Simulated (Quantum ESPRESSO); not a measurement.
# Angle-resolved view of monolayer SiS2, part 5 of 6

Aim: the bands that angle-resolved photoemission would see on monolayer SiS2, and the vacuum level.

Quantum ESPRESSO 7.5; DFT, PBEsol, plane waves, ultrasoft GBRV pseudopotentials, scalar-relativistic.

So far. Step 2 (The crystal that the slab is cut from): At this level the gap is 3.18 eV on the k-mesh of the self-consistent run, which can miss the band edges.

**6. Projected DOS and spectra (continued)**

Shapes are the site's partial DOS without matrix elements, which overweights lines from ligand s bands. Emission peaks, by row:

| line | energy (eV) | height (%) |
| --- | --- | --- |
| S K-beta | -3.582 | 47.33 |
| S K-beta | -1.532 | 91.63 |
| S K-beta | -0.5322 | 100 |
| S K-beta, E along x | -3.482 | 59.86 |
| S K-beta, E along x | -1.582 | 81.21 |
| S K-beta, E along x | -0.4322 | 76.12 |
| S K-beta, E along y | -6.782 | 17.57 |
| S K-beta, E along y | -3.582 | 44.6 |
| S K-beta, E along y | -0.4322 | 125.7 |
| S K-beta, E along z | -4.132 | 41.41 |
| S K-beta, E along z | -1.532 | 121 |
| S L2,3 | -13.68 | 30.65 |
| S L2,3 | -11.73 | 100 |
| S L2,3 | -6.682 | 6.422 |
| S L2,3 | -5.432 | 16.58 |
| S L2,3 | -4.282 | 8.572 |
| S L2,3 | -1.832 | 7.941 |
| Si K-beta | -11.78 | 69.48 |
| Si K-beta | -3.782 | 100 |
| Si K-beta, E along x | -11.83 | 72.67 |
| Si K-beta, E along x | -3.982 | 96.6 |
| Si K-beta, E along x | -2.282 | 44.85 |
| Si K-beta, E along y | -11.78 | 59.51 |
| Si K-beta, E along y | -3.482 | 111.3 |
| Si K-beta, E along z | -11.68 | 77.6 |
| Si K-beta, E along z | -4.032 | 104.7 |
| Si K-beta, E along z | -1.982 | 46.59 |
| Si L2,3 | -13.73 | 100 |
| Si L2,3 | -12.63 | 44.55 |
| Si L2,3 | -6.782 | 98.19 |
| Si L2,3 | -5.532 | 77.64 |
| Si L2,3 | -3.682 | 13.43 |
| Si L2,3 | -2.532 | 7.457 |

Recipe: projected DOS times atomic cross section and asymmetry factor (linear light, 30° from the polarisation), occupied states only, a Lorentzian width of 0.2 eV growing by 0.03 eV per eV of binding energy, and a resolution of 0.2 eV. Each atom is damped by exp[−depth/(λ cos θ)], θ = 75° from the normal, λ from the universal curve. Curves are cut 10 eV under the photon energy, above any shell that the free atom's threshold puts out of reach, or at the lower edge of the window: 10.5 eV at 21.2 eV, 14.5 eV at 60 eV, 14.5 eV at 600 eV, 14.5 eV at 1486.7 eV and 14.5 eV at 5950 eV. Matrix elements of the solid and inelastic losses aren't modelled, nor non-dipole terms, which matter above 3 keV.

Share of each shell in the spectrum's area (%), by photon energy:

| shell | 21.2 eV | 60 eV | 600 eV | 1486.7 eV | 5950 eV |
| --- | --- | --- | --- | --- | --- |
| S 3s | 0.0 | 30.9 | 39.7 | 57.6 | 78.6 |
| S 3p | 97.9 | 57.6 | 49.5 | 30.9 | 9.4 |
| Si 3s | 0.8 | 4.4 | 6.5 | 9.1 | 11.3 |
| Si 3p | 1.4 | 7.1 | 4.3 | 2.4 | 0.6 |

Cross sections used, in Mb an electron:

| shell | 21.2 eV | 60 eV | 600 eV | 1486.7 eV | 5950 eV |
| --- | --- | --- | --- | --- | --- |
| S 3s | - | 0.19 | 0.0063 | 9.8e-4 | 3.4e-5 |
| S 3p | 1.1 | 0.18 | 0.0034 | 2.5e-4 | 2.5e-6 |
| Si 3s | 0.13 | 0.15 | 0.0037 | 5.3e-4 | 1.6e-5 |
| Si 3p | 0.15 | 0.13 | 0.0013 | 8.8e-5 | 7.5e-7 |

**7. Bands by layer**

The bands are solved at chosen points on the fixed potential, and their plane-wave coefficients give each state's share by layer.

Contents of bands.in:

```
&control
  calculation = 'bands'
  prefix = 'pes'
  outdir = './tmp'
  pseudo_dir = './pp'
  verbosity = 'high'
/
&system
  ibrav = 0
  nat = 12
  ntyp = 2
  ecutwfc = 40.0
  ecutrho = 200.0
  occupations = 'smearing'
  nbnd = 49
  smearing = 'fd'
  degauss = 0.00147
/
&electrons
  conv_thr = 7.2e-08
  mixing_beta = 0.3
  electron_maxstep = 120
  mixing_mode = 'local-TF'
  diago_full_acc = .true.
/
ATOMIC_SPECIES
S 32.0600 s_pbesol_v1.4.uspp.F.UPF
Si 28.0850 si_pbesol_v1.uspp.F.UPF
CELL_PARAMETERS angstrom
 7.946856280 0.000000000 0.000000000
 0.000000000 5.879569040 0.000000000
 0.000000000 0.000000000 18.019178750
ATOMIC_POSITIONS crystal
S 0.354614460 0.654721350 0.583939240
S 0.145385540 0.154721350 0.583939240
S 0.896099980 0.689835040 0.576957790
S 0.603900020 0.189835040 0.576957790
Si 0.135630970 0.815584490 0.540112720
Si 0.364369030 0.315584490 0.540112720
Si 0.635630760 0.153015730 0.459887400
Si 0.864369240 0.653015730 0.459887400
S 0.396100060 0.278768190 0.423042180
S 0.103899940 0.778768190 0.423042180
S 0.854614480 0.313881390 0.416060670
S 0.645385520 0.813881390 0.416060670
K_POINTS crystal
36
 0.50000000 0.00000000 0.00000000 1
 0.43750000 0.00000000 0.00000000 1
 0.37500000 0.00000000 0.00000000 1
 0.31250000 0.00000000 0.00000000 1
 0.25000000 0.00000000 0.00000000 1
 0.18750000 0.00000000 0.00000000 1
 ! [... 28 more points ...]
 0.50000000 0.10000000 0.00000000 1
 0.50000000 0.05000000 0.00000000 1
```

Run with:

```sh
$ OMP_NUM_THREADS=1 mpirun -n 4 pw.x -nk 4 -in bands.in > bands.out
```

The log of the run:

```text
[banner, memory and clock lines left out]
Program PWSCF v.7.5 starts

          URL

     Atomic positions and unit cell read from directory:
     ./tmp/pes.save/

     Message from routine setup:
     using ibrav=0 with symmetry is DISCOURAGED, use correct ibrav instead

     G-vector sticks info

     bravais-lattice index     =            0
     lattice parameter (alat)  =      15.0174  a.u.
     unit-cell volume          =    5681.6235 (a.u.)^3
     number of atoms/cell      =           12
     number of atomic types    =            2
     number of electrons       =        64.00
     number of Kohn-Sham states=           49
     kinetic-energy cutoff     =      40.0000  Ry
     charge density cutoff     =     200.0000  Ry
     Exchange-correlation= SLA  PW   PSX  PSC
                           (   1   4  10   8   0   0   0)

     celldm(1)=  15.017382  celldm(2)=   0.000000  celldm(3)=   0.000000
     celldm(4)=   0.000000  celldm(5)=   0.000000  celldm(6)=   0.000000

     crystal axes: (cart. coord. in units of alat)
               a(1) = (   1.000000   0.000000   0.000000 )
               a(2) = (   0.000000   0.739861   0.000000 )
               a(3) = (   0.000000   0.000000   2.267460 )

     reciprocal axes: (cart. coord. in units 2 pi/alat)
               b(1) = (  1.000000  0.000000  0.000000 )
               b(2) = (  0.000000  1.351605  0.000000 )
               b(3) = (  0.000000  0.000000  0.441022 )

     PseudoPot. # 1 for S  read from file:
     ./pp/s_pbesol_v1.4.uspp.F.UPF
     Pseudo is Ultrasoft + core correction, Zval =  6.0
     Generated by new atomic code, or converted to UPF format
     Using radial grid of  907 points,  6 beta functions with:
                l(1) =   0
                l(2) =   0
                l(3) =   1
                l(4) =   1
                l(5) =   2
                l(6) =   2
     Q(r) pseudized with  8 coefficients,  rinner =    1.300   1.300   1.300
                                                       1.300   1.300

     PseudoPot. # 2 for Si read from file:
     ./pp/si_pbesol_v1.uspp.F.UPF
     Pseudo is Ultrasoft + core correction, Zval =  4.0
     Generated by new atomic code, or converted to UPF format
     Using radial grid of  899 points,  6 beta functions with:
                l(1) =   0
                l(2) =   0
                l(3) =   1
                l(4) =   1
                l(5) =   2
                l(6) =   2
     Q(r) pseudized with  8 coefficients,  rinner =    0.900   0.900   0.900
                                                       0.900   0.900

     atomic species   valence    mass     pseudopotential
     S                 6.00    32.06000     S ( 1.00)
     Si                4.00    28.08500     Si( 1.00)

      2 Sym. Ops. (no inversion) found ( 1 have fractional translation)

                                    s                        frac. trans.

      isym =  1     identity

 cryst.   s( 1) = (     1          0          0      )
                  (     0          1          0      )
                  (     0          0          1      )

 cart.    s( 1) = (  1.0000000  0.0000000  0.0000000 )
                  (  0.0000000  1.0000000  0.0000000 )
                  (  0.0000000  0.0000000  1.0000000 )

      isym =  2     inv. 180 deg rotation - cart. axis [1,0,0]

 cryst.   s( 2) = (    -1          0          0      )    f =(  0.5000000 )
                  (     0          1          0      )       (  0.5000000 )
                  (     0          0          1      )       (  0.0000000 )

 cart.    s( 2) = ( -1.0000000  0.0000000  0.0000000 )    f =(  0.5000000 )
                  (  0.0000000  1.0000000  0.0000000 )       (  0.3699305 )
                  (  0.0000000  0.0000000  1.0000000 )       (  0.0000000 )

   Cartesian axes

     site n.     atom                  positions (alat units)
         1        S      tau(   1) = (   0.3546145   0.4844028   1.3240589  )
         2        S      tau(   2) = (   0.1453855   0.1144723   1.3240589  )
         3        S      tau(   3) = (   0.8961000   0.5103820   1.3082287  )
         4        S      tau(   4) = (   0.6039000   0.1404515   1.3082287  )
         5        Si     tau(   5) = (   0.1356310   0.6034192   1.2246840  )
         6        Si     tau(   6) = (   0.3643690   0.2334887   1.2246840  )
         7        Si     tau(   7) = (   0.6356308   0.1132104   1.0427763  )
         8        Si     tau(   8) = (   0.8643692   0.4831409   1.0427763  )
         9        S      tau(   9) = (   0.3961001   0.2062497   0.9592312  )
        10        S      tau(  10) = (   0.1038999   0.5761802   0.9592312  )
        11        S      tau(  11) = (   0.8546145   0.2322286   0.9434009  )
        12        S      tau(  12) = (   0.6453855   0.6021591   0.9434009  )

   Crystallographic axes

     site n.     atom                  positions (cryst. coord.)
         1        S      tau(   1) = (  0.3546145  0.6547213  0.5839392  )
         2        S      tau(   2) = (  0.1453855  0.1547214  0.5839392  )
         3        S      tau(   3) = (  0.8961000  0.6898350  0.5769578  )
         4        S      tau(   4) = (  0.6039000  0.1898350  0.5769578  )
         5        Si     tau(   5) = (  0.1356310  0.8155845  0.5401127  )
         6        Si     tau(   6) = (  0.3643690  0.3155845  0.5401127  )
         7        Si     tau(   7) = (  0.6356308  0.1530157  0.4598874  )
         8        Si     tau(   8) = (  0.8643692  0.6530157  0.4598874  )
         9        S      tau(   9) = (  0.3961001  0.2787682  0.4230422  )
        10        S      tau(  10) = (  0.1038999  0.7787682  0.4230422  )
        11        S      tau(  11) = (  0.8546145  0.3138814  0.4160607  )
        12        S      tau(  12) = (  0.6453855  0.8138814  0.4160607  )

     number of k points=    36  Fermi-Dirac smearing, width (Ry)=  0.0015
                       cart. coord. in units 2pi/alat
        k(    1) = (   0.5000000   0.0000000   0.0000000), wk =   0.0555556
        k(    2) = (   0.4375000   0.0000000   0.0000000), wk =   0.0555556
        k(    3) = (   0.3750000   0.0000000   0.0000000), wk =   0.0555556
        k(    4) = (   0.3125000   0.0000000   0.0000000), wk =   0.0555556
        k(    5) = (   0.2500000   0.0000000   0.0000000), wk =   0.0555556
        k(    6) = (   0.1875000   0.0000000   0.0000000), wk =   0.0555556
        k(    7) = (   0.1250000   0.0000000   0.0000000), wk =   0.0555556
        k(    8) = (   0.0625000   0.0000000   0.0000000), wk =   0.0555556
        k(    9) = (   0.0000000   0.0000000   0.0000000), wk =   0.0555556
        k(   10) = (   0.0000000   0.0675803   0.0000000), wk =   0.0555556
        k(   11) = (   0.0000000   0.1351605   0.0000000), wk =   0.0555556
        k(   12) = (   0.0000000   0.2027408   0.0000000), wk =   0.0555556
        k(   13) = (   0.0000000   0.2703210   0.0000000), wk =   0.0555556
        k(   14) = (   0.0000000   0.3379013   0.0000000), wk =   0.0555556
        k(   15) = (   0.0000000   0.4054816   0.0000000), wk =   0.0555556
        k(   16) = (   0.0000000   0.4730618   0.0000000), wk =   0.0555556
[...]
cryst. coord.
[...]
k(   29) = (   0.5000000   0.4000000   0.0000000), wk =   0.0555556
        k(   30) = (   0.5000000   0.3500000   0.0000000), wk =   0.0555556
        k(   31) = (   0.5000000   0.3000000   0.0000000), wk =   0.0555556
        k(   32) = (   0.5000000   0.2500000   0.0000000), wk =   0.0555556
        k(   33) = (   0.5000000   0.2000000   0.0000000), wk =   0.0555556
        k(   34) = (   0.5000000   0.1500000   0.0000000), wk =   0.0555556
        k(   35) = (   0.5000000   0.1000000   0.0000000), wk =   0.0555556
        k(   36) = (   0.5000000   0.0500000   0.0000000), wk =   0.0555556

     Dense  grid:   271337 G-vectors     FFT dimensions: (  72,  54, 160)

     Smooth grid:   194261 G-vectors     FFT dimensions: (  64,  48, 144)

     Dynamical RAM for                 wfc:      18.15 MB

     Dynamical RAM for     wfc (w. buffer):      18.15 MB

     Dynamical RAM for           str. fact:       8.28 MB

     Dynamical RAM for           local pot:       0.00 MB

     Dynamical RAM for          nlocal pot:      80.00 MB

     Dynamical RAM for                qrad:       2.27 MB

     Dynamical RAM for          rho,v,vnew:      26.66 MB

     Dynamical RAM for           G-vectors:      17.01 MB

     Dynamical RAM for          h,s,v(r/c):       0.44 MB

     Dynamical RAM for          <psi|beta>:       0.16 MB

     Dynamical RAM for                 psi:      36.30 MB

     Dynamical RAM for                hpsi:      36.30 MB

     Dynamical RAM for                spsi:      36.30 MB

     Dynamical RAM for      wfcinit/wfcrot:      36.35 MB

     Dynamical RAM for           addusdens:     203.91 MB

     The potential is recalculated from file :
     ./tmp/pes.save/charge-density

     negative rho (up, down):  1.730E-03 0.000E+00
     Starting wfcs are   48 randomized atomic wfcs +    1 random wfcs

     Band Structure Calculation
     Davidson diagonalization with overlap

     Computing kpt #:     1  of     9 on this pool

     Computing kpt #:     2  of     9 on this pool

     Computing kpt #:     3  of     9 on this pool

     Computing kpt #:     4  of     9 on this pool

     Computing kpt #:     5  of     9 on this pool

     Computing kpt #:     6  of     9 on this pool

     Computing kpt #:     7  of     9 on this pool

     Computing kpt #:     8  of     9 on this pool

     Computing kpt #:     9  of     9 on this pool

     ethr =  1.12E-10,  avg # of iterations = 81.7

     End of band structure calculation

          k = 0.5000 0.0000 0.0000 ( 24314 PWs)   bands (ev):

   -17.2440 -17.2440 -15.7457 -15.7457 -15.0901 -15.0901 -14.8656 -14.8656
   -10.7474 -10.7474  -8.5116  -8.5116  -7.8291  -7.8290  -7.1485  -7.1485
    -6.7850  -6.7850  -6.1122  -6.1122  -5.1437  -5.1437  -4.8321  -4.8321
    -4.7251  -4.7251  -4.0894  -4.0894  -4.0026  -4.0026  -3.5984  -3.5983
     0.6034   0.6034   0.9751   0.9751   1.5462   1.5462   1.9280   1.9280
     2.2688   2.2688   2.6720   2.6720   3.0702   3.0702   3.2583   3.2584
     3.5718

          k = 0.4375 0.0000 0.0000 ( 24294 PWs)   bands (ev):

   -17.3052 -17.1763 -15.8352 -15.6605 -15.0990 -15.0813 -14.8857 -14.8465
   -10.8623 -10.6258  -8.5200  -8.5165  -7.8437  -7.8047  -7.2302  -7.0800
    -6.8059  -6.7786  -6.1543  -6.0401  -5.1889  -5.0944  -4.8670  -4.8152
    -4.7855  -4.6465  -4.1711  -4.0559  -3.9978  -3.9440  -3.6006  -3.6001
     0.4902   0.7219   0.9543   0.9728   1.4023   1.6575   1.8950   1.9631
     2.2495   2.2774   2.5990   2.7328   3.0228   3.0818   3.1966   3.2989
     3.5150

          k = 0.3750 0.0000 0.0000 ( 24286 PWs)   bands (ev):

   -17.3593 -17.1030 -15.9276 -15.5806 -15.1075 -15.0734 -14.9061 -14.8293
   -10.9681 -10.5001  -8.5457  -8.5302  -7.8469  -7.7728  -7.3100  -7.0473
    -6.8232  -6.7936  -6.1595  -5.9461  -5.2299  -5.0434  -4.9197  -4.8419
    -4.8007  -4.5542  -4.2362  -4.0965  -3.9070  -3.8835  -3.6067  -3.6056
[...]
3.4660

          k = 0.3125 0.0000 0.0000 ( 24284 PWs)   bands (ev):

[...]
3.4240

          k = 0.2500 0.0000 0.0000 ( 24260 PWs)   bands (ev):

[...]
3.3854

          k = 0.1875 0.0000 0.0000 ( 24262 PWs)   bands (ev):

[...]
3.3486

          k = 0.1250 0.0000 0.0000 ( 24228 PWs)   bands (ev):

[...]
3.3158

          k = 0.0625 0.0000 0.0000 ( 24229 PWs)   bands (ev):

[...]
3.2922

          k = 0.0000 0.0000 0.0000 ( 24217 PWs)   bands (ev):

[...]
3.2835

          k = 0.0000 0.0676 0.0000 ( 24211 PWs)   bands (ev):

[...]
3.3138

          k = 0.0000 0.1352 0.0000 ( 24255 PWs)   bands (ev):

[...]
3.3737

          k = 0.0000 0.2027 0.0000 ( 24241 PWs)   bands (ev):

[...]
3.4498

          k = 0.0000 0.2703 0.0000 ( 24266 PWs)   bands (ev):

[...]
3.5132

          k = 0.0000 0.3379 0.0000 ( 24256 PWs)   bands (ev):

[...]
3.6116

          k = 0.0000 0.4055 0.0000 ( 24278 PWs)   bands (ev):

[...]
3.6995

          k = 0.0000 0.4731 0.0000 ( 24280 PWs)   bands (ev):

[...]
3.7023

[...]
k = 0.5000 0.5406 0.0000 ( 24278 PWs)   bands (ev):

[...]
3.8328

          k = 0.5000 0.4731 0.0000 ( 24306 PWs)   bands (ev):

[...]
3.8151

          k = 0.5000 0.4055 0.0000 ( 24282 PWs)   bands (ev):

[...]
3.7780

          k = 0.5000 0.3379 0.0000 ( 24276 PWs)   bands (ev):

[...]
3.7121

          k = 0.5000 0.2703 0.0000 ( 24270 PWs)   bands (ev):

[...]
3.6506

          k = 0.5000 0.2027 0.0000 ( 24314 PWs)   bands (ev):

[...]
3.6171

          k = 0.5000 0.1352 0.0000 ( 24278 PWs)   bands (ev):

[...]
0.6204   0.6204   0.8623   0.8623   1.5274   1.5274   1.8436   1.8436
     2.3593   2.3593   2.6871   2.6871   2.9936   2.9936   3.3467   3.3467
     3.5961

          k = 0.5000 0.0676 0.0000 ( 24280 PWs)   bands (ev):

   -17.2401 -17.2401 -15.7472 -15.7472 -15.0935 -15.0935 -14.8709 -14.8709
   -10.7329 -10.7329  -8.5221  -8.5221  -7.8246  -7.8246  -7.1582  -7.1582
    -6.7718  -6.7718  -6.1116  -6.1116  -5.1416  -5.1416  -4.8411  -4.8411
    -4.7279  -4.7279  -4.1159  -4.1159  -3.9696  -3.9696  -3.5906  -3.5906
     0.6082   0.6083   0.9434   0.9434   1.5417   1.5417   1.9004   1.9004
     2.2998   2.2998   2.6783   2.6784   3.0416   3.0416   3.2866   3.2866
     3.5789

     XML data file, pseudopotentials, collected wavefunctions

                                        0.00s GPU  (     778 calls)
```

Run time: 4 min. Hardware: 4 MPI ranks of Intel Xeon 6975P-C (Granite Rapids), shared host; 16 min of CPU time.

A(k,E), total over k along the path and E. Zero: valence-band maximum.

Ten even steps from '_' (0.1 eV⁻¹) to '@' (7.0 eV⁻¹), each cell a mean:
```
%%%%@@%%%%%%########%%####################**++============++******####%%%%
******##%%%%%%@@@@%%%%####**++++++++++++++**********++******##%%%%%%%%##**
####%%%%%%##%%%%%%%%%%##################****++**##%%%%%%####++======**####
++++==----====------==++********++++====++++++--..........::==******++++++
****######**++++++++====--------------------==++##%%@@@@%%##**++**********
::::::::::--========++++++++++++==========++****++==--==========--::::::::
____________________________....::------::..______________________________
__________________________________________________________________________
__________________________________________________________________________
__________________________________________________________________________
__________________________________________________________________________
__________________________________..............::::::::::::::......______
****##%%%%%%%%%%%%%%%%%%%%@@@@@@@@@@@@%%%%%%%%########**********####******
##############**********##**++================++++++++++++++++++******####
@@@@@@%%%%##****************################****++++==++++**##%%@@@@@@@@@@
------====**####%%%%########************######%%%%@@@@%%%%##**++==--------
----====----::::::::::::----==++++==============------================----
------::::..........::::------================----::::::::::----======----
******++++++++++++++++++++++================++++**########****++++++++****
======++++************++==================================================
----::::..................____________________________________....::::----
::::::::----------------::::..................::::::::--------------::::::
```
Columns: k along the path (Å⁻¹) from 0 to 1.86; rows upwards: E (eV) from -5.62 to 6.79.

A(k,E), top over k along the path and E. Zero: valence-band maximum.

Values in eV⁻¹, 12 rows by 16 columns, each cell a mean:
```
1.61 1.57 1.56 1.58 1.53 1.38 1.24 1.20 1.26 1.15 1.08 1.05 1.13 1.39 1.58 1.63
1.29 1.23 1.22 1.19 1.21 1.30 1.31 1.17 1.11 1.04 0.98 0.97 0.96 0.99 1.16 1.30
1.02 1.05 0.99 0.96 0.95 0.88 0.81 0.93 0.97 0.99 1.23 1.34 1.30 1.19 1.02 1.00
0.10 0.19 0.28 0.32 0.32 0.37 0.48 0.49 0.47 0.44 0.22 0.12 0.13 0.12 0.10 0.09
0.03 0.03 0.04 0.04 0.04 0.04 0.04 0.04 0.04 0.04 0.04 0.04 0.04 0.04 0.03 0.03
0.05 0.05 0.05 0.05 0.05 0.05 0.05 0.06 0.06 0.06 0.06 0.06 0.06 0.06 0.05 0.05
0.73 0.88 1.00 1.01 0.97 0.87 1.00 1.10 1.09 1.07 1.04 1.03 0.97 0.88 0.81 0.72
1.85 1.58 1.38 1.32 1.39 1.49 1.31 1.09 1.06 1.17 1.21 1.23 1.29 1.41 1.61 1.88
0.91 1.15 1.37 1.50 1.49 1.47 1.49 1.63 1.66 1.60 1.58 1.59 1.49 1.27 1.05 0.88
0.95 0.83 0.62 0.47 0.50 0.58 0.65 0.72 0.72 0.69 0.65 0.65 0.71 0.87 0.95 0.96
0.90 0.92 0.99 1.04 1.01 0.94 0.88 0.83 0.84 0.86 0.89 0.89 0.91 0.92 0.93 0.91
0.60 0.58 0.55 0.53 0.51 0.39 0.31 0.23 0.20 0.25 0.34 0.40 0.50 0.56 0.58 0.60
```
Columns: k along the path (Å⁻¹) from 0 to 1.86; rows upwards: E (eV) from -5.62 to 6.79.

[end of part 5 of 6]

[Logs are printed without paths, hosts, clocks, repeated set-up lines and the standing remarks that a program may print on its own settings, such as how far it seeks lower states.]

[Hosts, paths, dates, database ids (printed as entryN), source tags and the programs' standing remarks are cut or masked in the printed files.]

[Maps of the electrostatic potential energy from the unnamed code leave out the sawtooth potential of an applied field or a dipole correction, so their vacuum need not be flat; work functions include it.]
